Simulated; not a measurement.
# As_S-Pd_Ga in Ga2S3 (Cc), charge +1, part 2 of 3

One charge state (+1) of a complex in Ga2S3 (Cc), run in a cell of 40 host atoms with 1 S and 1 Ga taken out and 1 As and 1 Pd put in.

Plane-wave PAW DFT, LDA; relaxation and single points of a defect supercell at fixed charge in a uniform background.

So far: Set-up; Relaxing the atoms, LDA.

**2. Relaxing the atoms, LDA (continued)**

Level of this step: plane-wave PAW DFT, LDA; relaxation of all atoms of a defect supercell at fixed charge in a uniform background.

Relaxation path:

```csv
step,energy less that of the first step (eV),largest force component (eV/Å)
1,0.0000,1.9731
2,-1.4360,0.6128
3,-1.6490,0.3233
4,-1.7980,0.2463
5,-1.8831,0.2813
6,-1.9855,0.2607
7,-2.0673,0.2476
8,-2.1314,0.2916
9,-2.1587,0.1360
10,-2.1550,0.2034
11,-2.1731,0.0295
12,-2.1744,0.0411
13,-2.1753,0.0299
14,-2.1755,0.0142
15,-2.1755,0.0142
```

Relaxation step 10 was tried and not accepted.

The atoms that moved most (Å, from the sites as typed, ahead of the random displacement, the mean shift of all atoms taken out):

```csv
atom,dx,dy,dz,length
As36,0.619,-0.209,-0.685,0.947
S38,-0.259,0.199,0.151,0.360
Ga2,-0.259,0.062,-0.134,0.298
S28,-0.207,-0.008,-0.044,0.212
S32,0.071,0.031,0.187,0.203
S18,-0.105,-0.126,-0.079,0.182
S24,0.008,-0.146,0.105,0.180
Ga10,-0.053,0.061,0.148,0.168
```

Final coordinates:

```xyz
40
Lattice="-3.5567 6.2935 5.9533 7.3733 0.0000 5.9176 10.9300 6.2935 -0.0358" Properties=species:S:1:pos:R:3 pbc="T T T"
Ga    1.8064    3.6230    2.2614
Ga    7.1028    6.7840    2.0907
Ga    3.8329    6.7312    8.1583
Ga    9.3443    9.8588    8.2148
Ga   11.0336    2.7161    5.2080
Ga   16.5689    5.8122    5.1915
Ga    5.6410    5.8011    5.1025
Ga   11.0915    9.0581    5.1984
Ga    3.6663    0.6373    2.2106
Ga    9.0755    3.8112    2.3179
Ga    5.4447    3.6938    8.1625
Ga   11.0007    6.8817    8.1157
Ga    7.2822    2.4738    5.2197
Ga   12.8846    5.6274    5.1056
Ga    1.9401    5.7657    5.1543
Pd    7.3612    8.8438    5.0674
S    -0.0745    2.5298    2.9531
S     5.3443    5.5275    2.8259
S     1.9124    5.7124    8.8752
S     7.3385    8.8918    8.8826
S     9.0634    3.7810    5.8682
S    14.6373    6.9082    5.7704
S     3.7902    6.9531    5.8549
S     9.1437    9.9307    5.9687
S     7.2143    2.6305    2.9305
S    12.7287    5.7637    2.8521
S     9.0593    5.8459    8.7670
S    14.3916    8.9238    8.7320
S     5.4001    3.6213    5.8643
S    11.0696    6.8416    5.8198
S     0.0016    6.8042    5.8721
S     5.5178    9.9763    6.0227
S     7.4287    0.4708    6.0746
S    12.8318    3.6485    6.0304
S     1.9404    3.7629    6.0636
As    8.0067    6.6078    5.3153
S     3.5942    2.6508    3.0743
S     8.9064    5.9654    3.1749
S     5.6502    5.7577    8.8961
S    11.1159    8.8633    9.0388
```

The largest force component ends at 0.0142 eV/Å, within the tolerance of 0.02 eV/Å. The energy fell by 2.18 eV, counted from the randomly displaced start.

Neighbours of the ideal centre at the end:

```csv
atom,distance (Å)
Pd16,1.123
As36,1.432
Ga7,2.695
S24,2.790
S32,2.836
S28,2.983
S38,3.431
S20,3.468
```

Among the atoms that came to bonding distance: S38–As36 2.41 Å (from 3.62).

**3. Single point**

Defect states can disperse in a cell of this size, so the energy is taken again at a 2×2×2 shifted mesh, on the relaxed structure. This run also reports how far each state near the gap is spread, and the spin density at the nuclei.

The sampling is now a 2×2×2 shifted mesh.

File qp1_M1.point/input.yaml:

```yaml
crystal:
  checkpoint: "../qp1_M1.relax.run"
  host: checkpoint
total_charge: 1
basis:
  ecutwfc: 420
  xc_grid: 2
hamiltonian:
  xc: lda
kpoints:
  mp_grid: { grid: [2, 2, 2], shift: [0.5, 0.5, 0.5] }
magnetization:
  spin_polarized: true
  initial_magnetization: 1
  spin_locking: { lock_magnetization: hard }
scf:
  occupations: { method: fermi_dirac, width: 0.01 }
  max_iter: 60
output:
  forces: true
  eigenvalues: true
  charged_corrections:
    epsilon: [[6.45, 0.0, -0.06], [0.0, 6.55, 0.0], [-0.06, 0.0, 6.7]]
    static_epsilon: [[9.5, 0.0, -1.74], [0.0, 9.36, 0.0], [-1.74, 0.0, 12.67]]
    defect_position: [0.605688, 0.336984, 0.640675]
  eigenstates: { localisation: true }
  populations: true
  efg: {}
checkpoint:
  write: "../qp1_M1.point.run"
  compress: false
  write_wavefunctions: false
  write_every: 100000
```

The run is started by

```
$ dft run input.yaml --threads 4 --pin off --max-ram 6594MiB --backend cpu --events-out ev --progress --plain --runs-dir out
```

Numbers of over 12 decimals in the logs are rounded to 6 here.

Log:

```text
[...]
crystal.checkpoint: the structure is that of <dir>, a `relax` run, at its step 15: its result, under lda at a charge of 1 e; 40 atoms read, 1 with a starting moment; this run starts in the magnetic order that was found there; [...]
Pd: output.efg is read without spin–orbit coupling, which moves field gradients at and beside such atoms by some per cent and up to a factor of two; PAW files take it under magnetization.noncollinear and magnetization.spin_orbit
[...]
Crystal: 40 atoms, lattice volume = 817.433 Å³
Basis set: ecut = 420 eV, 15993 PW (Γ), exchange–correlation on 128×128×180 points (8 copies of the dense FFT grid, shifted against one another)
Bands: 223, of which v1, the nominal top of the filled ones, is band 183 counted from 1 (182 counted from 0)
Symmetry: 1 space group operations
[...]
k-points: 4 of 8 (time reversal used)
[...]
Starting moments: Σ|m| = 1 μB on 1 of 40 sites
[...]
SCF iter   1: F=—  HF=-87279.056956 eV  |F-HF|=—  |Δ(HF+E_count)|=         —  Δρ=7.82e-2 (↑7.82e-2 ↓6.32e-2)  dr2=4.59e2  dr2_m=4.82e-1  M=1.000 μB ∫|m|=1.054 μB  β_m=0.30  ethr=3.10e-3  ⟨swp⟩=5.0  Hψ=6222  notcnv=0  defer=175
[...]
spin=Collinear: Kerker preconditioning applied to the charge; magnetization (m = ρ↑ − ρ↓) channel mixes plain (no charge-response kernel on spin).
SCF iter   2: F=—  HF=-87259.016065 eV  |F-HF|=—  |Δ(HF+E_count)|=    2.00e1  Δρ=3.12e-2 (↑2.22e-2 ↓3.12e-2)  dr2=3.02e1  dr2_m=3.06e-1  M=1.000 μB ∫|m|=1.032 μB  β_m=0.28  ethr=3.10e-3  ⟨swp⟩=4.0  Hψ=4512  notcnv=0  defer=247
[...]
SCF iter  14: F=-87252.758073 eV  HF=-87252.758073 eV  |F-HF|=2.07e-9  |Δ(HF+E_count)|=  5.82e-11  Δρ=2.28e-7 (↑2.27e-7 ↓2.28e-7)  dr2=3.44e-9  dr2_m=3.14e-11  M=1.000 μB ∫|m|=1.042 μB  ethr=5.58e-12  ⟨swp⟩=3.0  Hψ=4689  notcnv=0
SCF 1 converged in 14 iterations: F = -87252.758073 eV  dr2 = 3.44e-9
[...]
SCF converged after 14 iterations
Stability checked in part: among states of this total moment the steps that led to this state did not find it unstable. No probe was made; neither looks for a lower state of another moment (fixed_total_moment; see scf.lower_state_search)
Magnetization: 1.0000 μB (183.0000 up, 182.0000 down)
Absolute magnetization: 1.0377 μB (∫|ρ↑−ρ↓|, with the PAW one-centre terms)
[...]
Per-site moments (μB) at R_I (Å): [(-7.432618445473616e-5, 0.903955), (0.000452298, 0.926949), (0.000111881, 0.903263), [... 37 left out ...]
Free energy (F): -87252.758073 eV
[...]
Internal energy: -87252.758072 eV  (E = F + TS)
E sigma→0 (E₀):  -87252.758072 eV
Entropy (-TS):   -0.000001 eV (-0.000 meV/atom)
Fermi energy:    6.428927 (↑ 6.729286, ↓ 6.326936) eV
[...]
--- Forces (eV/Å), atoms counted from 1 ---
  atom   1  Ga     0.01786619    -0.01566144     0.00692049
  atom   2  Ga     0.00546669     0.08416404     0.01402790
  [... 4 atoms left out ...]
  atom   7  Ga    -0.02159040    -0.11948384     0.06986935
  [... 8 atoms left out ...]
  atom  16  Pd     0.02882370    -0.04011683     0.27609269
  [... 3 atoms left out ...]
  atom  20  S      0.06697744    -0.02149142     0.06844241
  [... 2 atoms left out ...]
  atom  23  S     -0.03099292     0.06872726     0.01114363
  atom  24  S      0.07492124     0.07792069     0.02834043
  [... 3 atoms left out ...]
  atom  28  S     -0.01750469    -0.08692754    -0.16032217
  [... 3 atoms left out ...]
  atom  32  S     -0.21563395     0.08338195    -0.10172410
  [... 3 atoms left out ...]
  atom  36  As     0.18393968    -0.05336129    -0.23714588
  [... 1 atom left out ...]
  atom  38  S      0.09252087    -0.02488738     0.10488159
  [... 2 atoms left out ...]
  max |Σ_I F_I| component: 2.11e-5 eV/Å
--- PAW observables at the nuclei: V_zz in 10²¹ V/m², potentials from the cell's mean, atoms counted from 1 ---
  [... 2 lines on atoms farther from the defect left out ...]
  atom   2  Ga V_zz =    +1.971780   η = 0.0225   by run symmetry: allowed
            electrostatic potential = -4129.177148 V   contact ρ = 186461.302210 e/Å³   contact ρ_s (e/Å³): all electrons +0.034564, valence +0.034093
  [... 8 lines on atoms farther from the defect left out ...]
  atom   7  Ga V_zz =    -3.780474   η = 0.3958   by run symmetry: allowed
[...]
atom  16  Pd V_zz =   +18.894088   η = 0.2057   by run symmetry: allowed
[...]
atom  20  S  V_zz =    -8.541634   η = 0.2837   by run symmetry: allowed
[...]
atom  23  S  V_zz =   -10.771523   η = 0.1668   by run symmetry: allowed
[...]
atom  24  S  V_zz =    -8.195666   η = 0.2931   by run symmetry: allowed
[...]
atom  28  S  V_zz =    -6.921237   η = 0.3927   by run symmetry: allowed
[...]
atom  32  S  V_zz =    -8.350761   η = 0.6740   by run symmetry: allowed
[...]
atom  36  As V_zz =   +21.138848   η = 0.8357   by run symmetry: allowed
[...]
atom  38  S  V_zz =   +11.096614   η = 0.8629   by run symmetry: allowed
[...]
F Makov-Payne    = n/a  (the rows are of the electrons' constant alone; dft place-levels tells what screens the charge)
[...]
--- Band table (eV; the first three rows and the last of 8) ---
[...]
[... further k-points left out ...]
--- Löwdin populations: 40 sites ---
  site symbol       q [e]    m [muB]
     0     Ga     12.7299    -0.0007
     1     Ga     12.7513     0.0004
  [... 4 atoms left out ...]
     6     Ga     12.8386     0.0329
  [... 8 atoms left out ...]
    15     Pd     17.0589     0.2151
  [... 3 atoms left out ...]
    19      S      6.0518     0.0046
  [... 2 atoms left out ...]
    22      S      6.0222     0.0045
    23      S      6.1666     0.1412
  [... 3 atoms left out ...]
    27      S      6.1591     0.0763
  [... 3 atoms left out ...]
    31      S      6.2202     0.1303
  [... 3 atoms left out ...]
    35     As     14.8444     0.1001
  [... 1 atom left out ...]
    37      S      6.0132    -0.0040
  [... 2 atoms left out ...]
  spilling = 0.004968 (of n_electrons = 365.000000)
```

Run time: 1.8 min. Hardware: 4 threads of Arm Neoverse V2, shared host; peak memory 3.8 GiB; 7.2 min of CPU time.

Under LDA at a 2×2×2 shifted mesh the largest force component on this structure is 0.28 eV/Å, so it isn't at rest in these settings.

States next to the filling edge at the first k-point, on the run's own zero (eigenstates.tsv). The participation number counts the atoms that a state is spread over, of 40; bands count from 0.

```csv
spin,band,energy (eV),occupation,participation,largest share on,share
down,176,5.534,1.00,13.9,S35,0.20
down,177,5.643,1.00,15.3,Pd16,0.17
down,178,5.729,1.00,16.3,S33,0.14
down,179,5.876,1.00,8.8,S39,0.22
down,180,5.929,1.00,11.3,S40,0.21
down,181,6.115,1.00,8.2,S37,0.23
down,182,6.558,0.00,11.2,Pd16,0.21
down,183,7.202,0.00,6.6,Pd16,0.26
down,184,7.947,0.00,6.2,As36,0.32
down,185,8.634,0.00,27.6,Ga7,0.09
down,186,8.844,0.00,26.0,Ga11,0.08
up,177,5.592,1.00,17.9,Pd16,0.14
up,178,5.674,1.00,17.0,S34,0.11
up,179,5.845,1.00,9.2,S33,0.24
up,180,5.893,1.00,10.5,S40,0.21
up,181,6.068,1.00,8.4,S37,0.26
up,182,6.415,1.00,13.4,Pd16,0.18
up,183,7.132,0.00,6.6,Pd16,0.26
up,184,7.911,0.00,6.1,As36,0.33
up,185,8.617,0.00,26.9,Ga7,0.09
up,186,8.831,0.00,27.2,Ga11,0.08
up,187,8.850,0.00,32.8,Ga9,0.05
```

Under LDA at the first k-point of a 2×2×2 shifted mesh, the highest filled state is spin up, spread over 13 of 40 atoms, and the lowest empty one, 0.14 eV above it, is spin down, spread over 11 of 40 atoms.

Valence electrons by atom (Löwdin), nearest atoms first, with the excess over far atoms of the same element, which can also hold differences between inequivalent host sites (the log counts sites from 0):

```csv
atom,distance from the centre (Å),electrons,excess
Pd16,1.12,17.059,-
As36,1.43,14.844,-
Ga7,2.69,12.839,0.097
S24,2.79,6.167,0.089
S32,2.84,6.220,0.142
S28,2.98,6.159,0.081
S38,3.43,6.013,-0.065
S20,3.47,6.052,-0.026
```

The largest moments in the atoms' spheres: Pd16 0.21, S24 0.07, S32 0.07, As36 0.05, S28 0.04, S35 0.03 μB.

Isotropic hyperfine couplings from the contact spin densities (Fermi contact term with core polarisation, no dipolar part), the largest:

```csv
atom,isotope,distance from the centre (Å),contact spin density (e/Å³),A (MHz)
Ga7,69Ga,2.69,1.38,220.6
As36,75As,1.43,1.51,172.2
Ga11,69Ga,4.33,0.180,28.7
S24,33S,2.79,0.501,25.5
Pd16,105Pd,1.12,-0.616,18.8
Ga10,69Ga,3.96,-0.104,-16.6
Ga12,69Ga,4.56,-0.0391,-6.2
S30,33S,3.88,0.108,5.5
Ga2,69Ga,3.65,0.0346,5.5
S35,33S,5.98,0.102,5.2
```

[end of part 2 of 3]

[Logs are printed without paths, hosts, clocks, repeated set-up lines and the standing remarks that a program may print on its own settings, such as how far it seeks lower states.]

[Hosts, paths, dates, database ids (printed as entryN), source tags and the programs' standing remarks are cut or masked in the printed files.]

[A defect's name tells the site on which it was built; relaxed atoms can leave that site.]

[For some hosts the program warned that the k-mesh of the response run may be too coarse for force constants and the static dielectric constant; such warnings are not shown here.]
